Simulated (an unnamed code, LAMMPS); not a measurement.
# A ladder of settings on amorphous 63SiO2-37Rb2O (mol %) (105 atoms)

Aim: see how far forces, energy, pressure and gap of amorphous 63SiO2-37Rb2O (mol %) (105 atoms) move when the settings change, and what each change costs. A setting counts as converged where the r.m.s. difference of forces stays under 1 % of the r.m.s. force.

Main program and level: unnamed code; Kohn-Sham DFT, PBE, PAW (set soft_2), plane waves.

## 1. Set-up

The cell holds 105 atoms: 22 Si, 26 Rb and 57 O. Cell: a = 11.982 Å, b = 11.982 Å, c = 11.982 Å, α = 90.0°, β = 90.0°, γ = 90.0°. 105 atoms (22 Si, 26 K, 57 O) placed at random at 2.46 g/cm³, melted at 5000 K for 10 ps at fixed volume with the Morse and Coulomb pair potential with partial charges (Pedone, Malavasi, Menziani, Cormack and Segre, J. Phys. Chem. B 110, 11780 (2006)). Quenched from 5000 K to 300 K at 100 K/ps and fixed volume, held 10 ps at zero pressure, then minimised at fixed cell. Then K was replaced by Rb and the cell scaled by 1.013 (the potential has no terms for the new elements, so the cell is a start for a DFT relaxation).

Before any run, some limits are plain. The quench rate of 100 K/ps is many orders above laboratory rates, so the cell is likely richer in defects and strain than a real sample. The starting topology of bonds comes from the classical model, and needn't be the one that DFT or experiment would give. The Brillouin zone is sampled at Γ only, in a cell whose shortest periodic width is 12 Å.

## 2. How the cell was made

A classical potential makes the cell.

This step: classical MD, Morse and Coulomb pair potential with partial charges (Pedone, Malavasi, Menziani, Cormack and Segre, J. Phys. Chem. B 110, 11780 (2006)) (LAMMPS 22 Jul 2025 - Update 4).

in.lmp reads:

```
# melt-quench of Si22K26O57
units metal
atom_style charge
boundary p p p
region box block 0 11.9820 0 11.9820 0 11.9820
create_box 3 box
mass 1 28.0850   # Si
mass 2 39.0983   # K
mass 3 15.9990   # O
create_atoms 1 random 22 636212 NULL overlap 1.5 maxtry 2000
create_atoms 2 random 26 636219 NULL overlap 1.5 maxtry 2000
create_atoms 3 random 57 636226 NULL overlap 1.5 maxtry 2000
pair_style hybrid/overlay pedone 5.5 coul/long 8.0
pair_coeff * * coul/long
pair_coeff 1 3 pedone 0.340554 2.006700 2.100000 1   # Si-O
pair_coeff 2 3 pedone 0.011612 2.062605 3.305308 5   # K-O
pair_coeff 3 3 pedone 0.042395 1.379316 3.618701 22   # O-O
set type 1 charge 2.4
set type 2 charge 0.6
set type 3 charge -1.2
kspace_style pppm 1.0e-4
neigh_modify delay 0 every 1 check yes
thermo_style custom step time temp pe press density
thermo_modify norm yes
timestep 0.002
thermo 100
min_style cg
minimize 1e-4 1e-4 200 2000
reset_timestep 0
velocity all create 5000 636213 mom yes dist gaussian
fix lim all nve/limit 0.05
fix lan all langevin 5000 5000 0.2 636214 zero yes
thermo 500
run 1000 post no
# [... 10 lines left out ...]
thermo 1666
fix md all npt temp 300 300 0.2 iso 0 0 2
run 5000 post no
unfix md
thermo 100
min_style cg
minimize 0 1e-3 2000 20000
write_dump all custom glass.dump id type xs ys zs modify sort id
```

Launch:

```
$ lmp -in in.lmp -log none -nocite
```

Numbers of over 12 decimals in the logs are rounded to 6 here.

What it wrote:

```text
LAMMPS (22 Jul 2025 - Update 4)
Created orthogonal box = (0 0 0) to (11.982 11.982 11.982)
Created 22 atoms
Created 26 atoms
Created 57 atoms
PPPM initialization ...
  G vector (1/distance) = 0.37346094
  grid = 12 12 12
  estimated relative force accuracy = 6.7794178e-05
   Step          Time           Temp          PotEng         Press         Density
         0   0              0             -2.5201131      500881.99      2.4580031
        93   0.186          0             -12.259668      1170.9543      2.4580031
93 steps with 105 atoms
Minimization stats:
  Stopping criterion = energy tolerance
  Energy initial, next-to-last, final =
      -2.5201131224972  -12.2585256153631  -12.2596677477409
  Force two-norm initial, final = 285.43072 2.6474341
  Iterations, force evaluations = 93 116
   Step          Time           Temp          PotEng         Press         Density
[... 12 lines left out ...]
[... 1 line left out ...]
5000 steps with 105 atoms
   Step          Time           Temp          PotEng         Press         Density
[... 12 lines left out ...]
23500 steps with 105 atoms
   Step          Time           Temp          PotEng         Press         Density
[... 3 lines left out ...]
     33320   66.64          322.46351     -12.374172      12090.604      2.5357018
     34500   69             316.50077     -12.36802       1411.8368      2.555076
5000 steps with 105 atoms
   Step          Time           Temp          PotEng         Press         Density
     34500   69             316.50077     -12.368024      1409.7629      2.555076
     34528   69.056         316.50077     -12.412368     -757.29225      2.555076
28 steps with 105 atoms
Minimization stats:
  Stopping criterion = linesearch alpha is zero
  Energy initial, next-to-last, final =
     -12.3680236815744  -12.4123676829421  -12.4123676829421
  Force two-norm initial, final = 12.785941 0.39406882
  Iterations, force evaluations = 28 87
```

## 3. Plane-wave single point

This run is the reference for what follows, at a cutoff of 420 eV.

input.yaml reads:

```yaml
crystal:
  lattice:
    - [11.98206, 0.0, 0.0]
    - [0.0, 11.98206, 0.0]
    - [0.0, 0.0, 11.98206]
  atoms:
    - { symbol: Si, position: [0.53982, 0.23726, 0.08185] }
    - { symbol: Si, position: [0.73565, 0.46539, 0.89479] }
    - { symbol: Si, position: [0.57082, 0.09294, 0.84924] }
    - { symbol: Si, position: [0.81759, 0.0936, 0.74198] }
    - { symbol: Si, position: [0.63026, 0.71836, 0.61016] }
    - { symbol: Si, position: [0.15754, 0.33715, 0.91946] }
    - { symbol: Si, position: [0.67431, 0.46626, 0.13544] }
    - { symbol: Si, position: [0.92922, 0.47594, 0.23679] }
    - { symbol: Si, position: [0.93994, 0.61761, 0.82048] }
    - { symbol: Si, position: [0.62598, 0.44995, 0.67176] }
    - { symbol: Si, position: [0.65295, 0.15016, 0.29834] }
    - { symbol: Si, position: [0.98996, 0.68678, 0.07591] }
    - { symbol: Si, position: [0.28888, 0.54196, 0.01961] }
    - { symbol: Si, position: [0.27842, 0.20211, 0.10372] }
    - { symbol: Si, position: [0.2143, 0.77953, 0.99037] }
    - { symbol: Si, position: [0.79638, 0.83014, 0.79094] }
    - { symbol: Si, position: [0.89985, 0.25654, 0.93798] }
    - { symbol: Si, position: [0.37135, 0.76687, 0.53603] }
    - { symbol: Si, position: [0.16013, 0.12724, 0.47328] }
    - { symbol: Si, position: [0.13045, 0.31907, 0.29933] }
    - { symbol: Si, position: [0.86476, 0.08534, 0.1442] }
    - { symbol: Si, position: [0.7725, 0.84735, 0.05675] }
    - { symbol: Rb, position: [0.36289, 0.531, 0.7439] }
    - { symbol: Rb, position: [0.33732, 0.26012, 0.63535] }
    - { symbol: Rb, position: [0.48678, 0.95762, 0.09266] }
    - { symbol: Rb, position: [0.07328, 0.93847, 0.65773] }
    - { symbol: Rb, position: [0.68367, 0.48224, 0.41744] }
    - { symbol: Rb, position: [0.43404, 0.33147, 0.84758] }
    - { symbol: Rb, position: [0.77309, 0.68865, 0.29209] }
    - { symbol: Rb, position: [0.09288, 0.0273, 0.007] }
    - { symbol: Rb, position: [0.98965, 0.31819, 0.67609] }
    - { symbol: Rb, position: [0.17119, 0.63514, 0.32493] }
    - { symbol: Rb, position: [0.17408, 0.46304, 0.58803] }
    - { symbol: Rb, position: [0.16021, 0.92589, 0.24215] }
    - { symbol: Rb, position: [0.62933, 0.20267, 0.57006] }
    - { symbol: Rb, position: [0.45391, 0.02521, 0.55723] }
    - { symbol: Rb, position: [0.38013, 0.99614, 0.31742] }
    - { symbol: Rb, position: [0.54567, 0.70131, 0.96512] }
    - { symbol: Rb, position: [0.41643, 0.30535, 0.3501] }
    - { symbol: Rb, position: [0.60063, 0.8425, 0.34507] }
    - { symbol: Rb, position: [0.24299, 0.07769, 0.784] }
    - { symbol: Rb, position: [0.17094, 0.71736, 0.71876] }
    - { symbol: Rb, position: [0.86289, 0.28949, 0.45122] }
    - { symbol: Rb, position: [0.3926, 0.87201, 0.81234] }
    - { symbol: Rb, position: [0.90259, 0.02401, 0.41997] }
    - { symbol: Rb, position: [0.87652, 0.58491, 0.56554] }
    - { symbol: Rb, position: [0.46117, 0.71191, 0.1923] }
    - { symbol: Rb, position: [0.38725, 0.54648, 0.35032] }
    - { symbol: O, position: [0.20878, 0.34887, 0.79851] }
    - { symbol: O, position: [0.10616, 0.75991, 0.07947] }
    - { symbol: O, position: [0.50433, 0.76644, 0.59012] }
    - { symbol: O, position: [0.31652, 0.64599, 0.55727] }
    - { symbol: O, position: [0.80537, 0.44815, 0.1816] }
    - { symbol: O, position: [0.19988, 0.44051, 0.99481] }
    - { symbol: O, position: [0.1345, 0.15701, 0.60179] }
    - { symbol: O, position: [0.82147, 0.54998, 0.8316] }
    - { symbol: O, position: [0.9075, 0.51533, 0.36176] }
    - { symbol: O, position: [0.66659, 0.81582, 0.12812] }
    - { symbol: O, position: [0.17325, 0.85994, 0.89153] }
    - { symbol: O, position: [0.29076, 0.57593, 0.14611] }
    - { symbol: O, position: [0.30682, 0.85979, 0.60678] }
    - { symbol: O, position: [0.80646, 0.35276, 0.9233] }
    - { symbol: O, position: [0.32765, 0.81819, 0.04331] }
    - { symbol: O, position: [0.63584, 0.43672, 0.80942] }
    - { symbol: O, position: [0.61828, 0.58724, 0.65002] }
    - { symbol: O, position: [0.02139, 0.55686, 0.73868] }
    - { symbol: O, position: [0.11996, 0.00456, 0.44453] }
    - { symbol: O, position: [0.29218, 0.07468, 0.12785] }
    - { symbol: O, position: [0.6964, 0.78731, 0.70957] }
    - { symbol: O, position: [0.65084, 0.26971, 0.35455] }
    - { symbol: O, position: [0.69533, 0.5234, 0.01031] }
    - { symbol: O, position: [0.70169, 0.71949, 0.4988] }
    - { symbol: O, position: [0.61267, 0.34798, 0.10344] }
    - { symbol: O, position: [0.40512, 0.25804, 0.09055] }
    - { symbol: O, position: [0.46649, 0.12, 0.76932] }
    - { symbol: O, position: [0.97827, 0.0435, 0.19143] }
    - { symbol: O, position: [0.56985, 0.15266, 0.18563] }
    - { symbol: O, position: [0.40694, 0.51508, 0.96576] }
    [... 21 atom lines left out ...]
    - { symbol: O, position: [0.20986, 0.26402, 0.20267] }
    - { symbol: O, position: [0.01772, 0.37374, 0.23997] }
    - { symbol: O, position: [0.89194, 0.16642, 0.83282] }
    - { symbol: O, position: [0.09259, 0.22239, 0.39072] }
    - { symbol: O, position: [0.292, 0.14735, 0.44776] }
    - { symbol: O, position: [0.3866, 0.78935, 0.40457] }
kpoints:
  mp_grid: { grid: [1, 1, 1] }
hamiltonian:
  xc: pbe
scf:
  occupations: { method: fermi_dirac, width: 0.025 }
output:
  forces: true
  stress: true
  populations: intrinsic
  dos:
    method: { smearing: { sigma: 0.1 } }
    de: 0.1
    projected: { site_lists: { O: [O], Rb: [Rb], Si: [Si] } }
  eigenvalues: true
  write_density: true
  write_potential: true
  volumetric_format: npy
  elf: true
```

Launch:

```
$ dft run input.yaml --threads 4 --pin off --max-ram 8192MiB --backend cpu --events-out ev --progress --plain --runs-dir out
```

What it wrote:

```text
Engine: dft, x86_64-unknown-linux-gnu
Pseudopotentials: kind: paw
Pseudopotential: Si, paw, valence charge 4, recommended cutoff 420 eV (normal), Si.paw
Pseudopotential: Rb, paw, valence charge 9, recommended cutoff 420 eV (normal), Rb.paw
Pseudopotential: O, paw, valence charge 6, recommended cutoff 420 eV (normal), O.paw
Functional definition: PBE
  parameter kappa = 0.804
  parameter beta = 0.066725
  exchange = pbe_x(kappa = kappa, mu = beta*pi^2/3)
  correlation = pbe_c(beta = beta)
Crystal: 105 atoms, lattice volume = 1720.262 Å³
Basis set: ecut = 420 eV, 33401 PW (Γ), exchange–correlation on 162×162×162 points (8 copies of the dense FFT grid, shifted against one another)
Bands: 437, of which v1, the nominal top of the filled ones, is band 332 counted from 1 (331 counted from 0)
Symmetry: 1 space group operations
Space group: P1 (ITA 1), of the structure as read, at distance tolerance 1.2e-4 Å
k-points: 1
Non-local potential: Si, projectors of the file, l = 0: 2, l = 1: 2, l = 2: 2
Non-local potential: Rb, projectors of the file, l = 0: 3, l = 1: 2, l = 2: 2
Non-local potential: O, projectors of the file, l = 0: 2, l = 1: 2, l = 2: 1
PAW form: soft (Blöchl's): semilocal exchange-correlation on the pseudo side does not see the compensation charge
PAW one-centre angular grid: Si, 110 points (default); XC on 64 Gauss nodes
PAW one-centre angular grid: Rb, 110 points (default); XC on 64 Gauss nodes
PAW one-centre angular grid: O, 110 points (default); XC on 64 Gauss nodes
Initial density: superposition of atomic densities (neutral atoms: chi_scale 0, normalization atom), corrected by the library's trained network
Initial wavefunctions: pseudopotential atomic-orbital guess
Functional: x = pbe(κ = 0.804, μ = 0.219515), c = pbe(β = 0.066725)
SCF iter   1: F=—  HF=-131377.870933 eV  |F-HF|=—  |Δ(HF+E_count)|=         —  Δρ=2.45e-3  dr2=1.74e-1  ethr=1.77e-3  ⟨swp⟩=7.0  Hψ=2155  notcnv=0  defer=74
preconditioner: auto → Resta (q_TF=auto, 2.328 Å⁻¹)  ε∞=3.3  [insulator: Δε(μ)=2.796 eV  Ē_g=14.735 eV  σ=0.025 eV  W_gap=1.00  n_scr=364 (ndim 8)  ℏωp=22.1 eV  f_vac=0.102  D(μ)=0.00/eV (n_scr^D=0)  ε∞_Penn≈3.3]
SCF iter   2: F=—  HF=-131377.848519 eV  |F-HF|=—  |Δ(HF+E_count)|=   2.24e-2  Δρ=1.28e-3  dr2=3.67e-2  ethr=2.62e-5  ⟨swp⟩=2.0  Hψ=776  notcnv=0  defer=96
SCF iter   3: F=—  HF=-131377.847041 eV  |F-HF|=—  |Δ(HF+E_count)|=   1.48e-3  Δρ=5.71e-4  dr2=1.08e-2  ethr=5.52e-6  ⟨swp⟩=2.0  Hψ=625  notcnv=0  defer=96
SCF iter   4: F=—  HF=-131377.846835 eV  |F-HF|=—  |Δ(HF+E_count)|=   2.06e-4  Δρ=1.95e-4  dr2=1.04e-3  ethr=1.62e-6  ⟨swp⟩=2.0  Hψ=616  notcnv=0  defer=96
SCF iter   5: F=—  HF=-131377.847143 eV  |F-HF|=—  |Δ(HF+E_count)|=   3.08e-4  Δρ=1.28e-4  dr2=2.42e-4  ethr=1.56e-7  ⟨swp⟩=2.0  Hψ=657  notcnv=0  defer=96
SCF iter   6: F=—  HF=-131377.847149 eV  |F-HF|=—  |Δ(HF+E_count)|=   6.47e-6  Δρ=3.75e-5  dr2=2.79e-5  ethr=3.65e-8  ⟨swp⟩=2.0  Hψ=644  notcnv=0  defer=96
SCF iter   7: F=—  HF=-131377.851346 eV  |F-HF|=—  |Δ(HF+E_count)|=   4.20e-3  Δρ=1.58e-5  dr2=4.98e-6  ethr=4.20e-9  ⟨swp⟩=2.0  Hψ=769  notcnv=0  defer=96
SCF iter   8: F=—  HF=-131377.851347 eV  |F-HF|=—  |Δ(HF+E_count)|=   9.36e-7  Δρ=1.03e-5  dr2=1.68e-6  ethr=7.50e-10  ⟨swp⟩=2.0  Hψ=644  notcnv=0  defer=96
SCF iter   9: F=—  HF=-131377.851347 eV  |F-HF|=—  |Δ(HF+E_count)|=   2.79e-7  Δρ=2.31e-6  dr2=1.19e-7  ethr=2.54e-10  ⟨swp⟩=2.0  Hψ=639  notcnv=0  defer=96
SCF iter  10: F=-131377.851347 eV  HF=-131377.851347 eV  |F-HF|=1.57e-8  |Δ(HF+E_count)|=   1.18e-8  Δρ=1.34e-6  dr2=2.94e-8  ethr=1.51e-11  ⟨swp⟩=19.0  Hψ=3807  notcnv=0
SCF 1 converged in 10 iterations: F = -131377.851347 eV  dr2 = 2.94e-8
  greatest PAW one-centre occupation: 0.974 electrons in one spin orbital (limit 2), on the Rb atom at site 24 (counted from 0), in its partial waves of l = 0
WARN: The input density's exchange-correlation potential varies sharply where the density is thin. Do not read a vacuum level from v_tot or v_xc, or from such a field of the output density. On a cell that repeats whose density bears no net charge and no dipole along the vacuum's axis use v_es (v_loc + v_h of the components); [...]
SCF converged after 10 iterations
Free energy (F): -131377.851347 eV
Harris-Foulkes:  -131377.851347 eV  (|F-HF|=1.57e-8)
Internal energy: -131377.851347 eV  (E = F + TS)
E sigma→0 (E₀):  -131377.851347 eV
Fermi energy:    6.881592 eV
--- Per-component energies (eV) ---
  E_band       = -2614.344647
  E_kinetic    = 16235.601319
  E_local      = -41297.044641  (includes V_loc(G=0)·N_el)
  E_nonlocal   = 7780.061605
  E_hartree    = 13928.872125
  E_xc         = -8916.727602
  E_vxc        = -10091.015152  (∫ρ·V_xc dr)
  E_paw        = -88401.936990  (= ΣΔE_a)
  E_vpaw       = -3099.837690  (= ΣTr[D̂ρ^β])
  E_aug_tail   = 0.144599  (compensation charges beyond the density's cutoff)
  E_ewald      = -30706.821761
  E_smearing   = -0.000000  (= −TS)
  E_closure    = -0.000000  (closes the sum)
  Σ components = -131377.851347   (vs F -131377.851347, Δ=0.00e0)
--- Forces (eV/Å), atoms counted from 1 ---
  atom   1  Si     0.28647380    -0.77829988     0.37076380
  atom   2  Si     1.65608574    -0.00601053    -0.33495115
  atom   3  Si     0.36873856    -0.87402601     0.31705163
  atom   4  Si    -1.75534146    -0.35606219     1.25834591
  atom   5  Si    -0.10452261    -0.74881935    -0.16160537
  atom   6  Si     1.04420694     0.45505484     1.30133226
  atom   7  Si     0.90068777    -0.84431718    -0.58393888
  atom   8  Si    -0.44243349     0.40697684    -0.16024755
  atom   9  Si    -1.20613696     0.35940405     1.59350557
  atom  10  Si     1.27347720     0.84810755    -0.09964429
  atom  11  Si     0.01522014     0.53316885    -0.97952125
  atom  12  Si    -0.66481745     0.30120585    -1.85240500
  atom  13  Si     0.15255671     0.56187244    -0.72075865
  atom  14  Si     0.27869164     0.55979908    -0.23150483
[...]
atom 104  O      0.94062469     0.17495566    -0.03795975
  atom 105  O      0.13620851     0.04688396    -1.23773127
  max |Σ_I F_I| component: 5.01e-5 eV/Å
--- Stress (GPa, compression-positive) ---
        5.082547      -0.397685       0.665642
       -0.397685       6.491062      -0.077788
        0.665642      -0.077787       5.557713
  P = ⅓ Tr σ = 5.7104 GPa (57.104 kbar)
--- Band table (eV) ---
  k-point 0: bands = ["-21.4801", "-21.4024", "-21.3176", "-20.9971", [... 421 levels ...], "13.6808", "13.6926", "13.7229", "13.7480", "13.7855", "13.8032", "13.8193", "13.8625", "13.9016", "13.9244", "13.9404", "13.9796"]
--- intrinsic populations: 105 sites ---
  site symbol       q [e]
     0     Si      2.3155
     1     Si      2.2548
     2     Si      2.4222
[...]
104      O      7.2001
  spilling = 0.000000 (of n_electrons = 664.000000)
```

Elapsed: 22 s, on 4 threads of Intel Xeon Platinum 8488C (Sapphire Rapids), shared host; peak memory 2.4 GiB; 81 s of CPU time.

The program notes that the exchange-correlation potential is rough where the density is thin.

The run gave:

| Quantity | Value |
| --- | --- |
| free energy | -131377.8513 eV |
| free energy per atom | -1251.2176 eV/atom |
| SCF cycles | 10 |
| pressure | 5.71 GPa |
| r.m.s. force component | 0.6266 eV/Å |
| longest force | 2.189 eV/Å |
| Fermi energy | 6.882 eV |
| gap (highest filled to lowest empty level) | 2.68 eV |

The r.m.s. force component of 0.63 eV/Å and the pressure of 5.7 GPa set the scale for the differences below.

[end of part 1 of 4]

[Logs are printed without paths, hosts, clocks, repeated set-up lines and the standing remarks that a program may print on its own settings, such as how far it seeks lower states.]

[Hosts, paths, dates, database ids (printed as entryN), source tags and the programs' standing remarks are cut or masked in the printed files.]
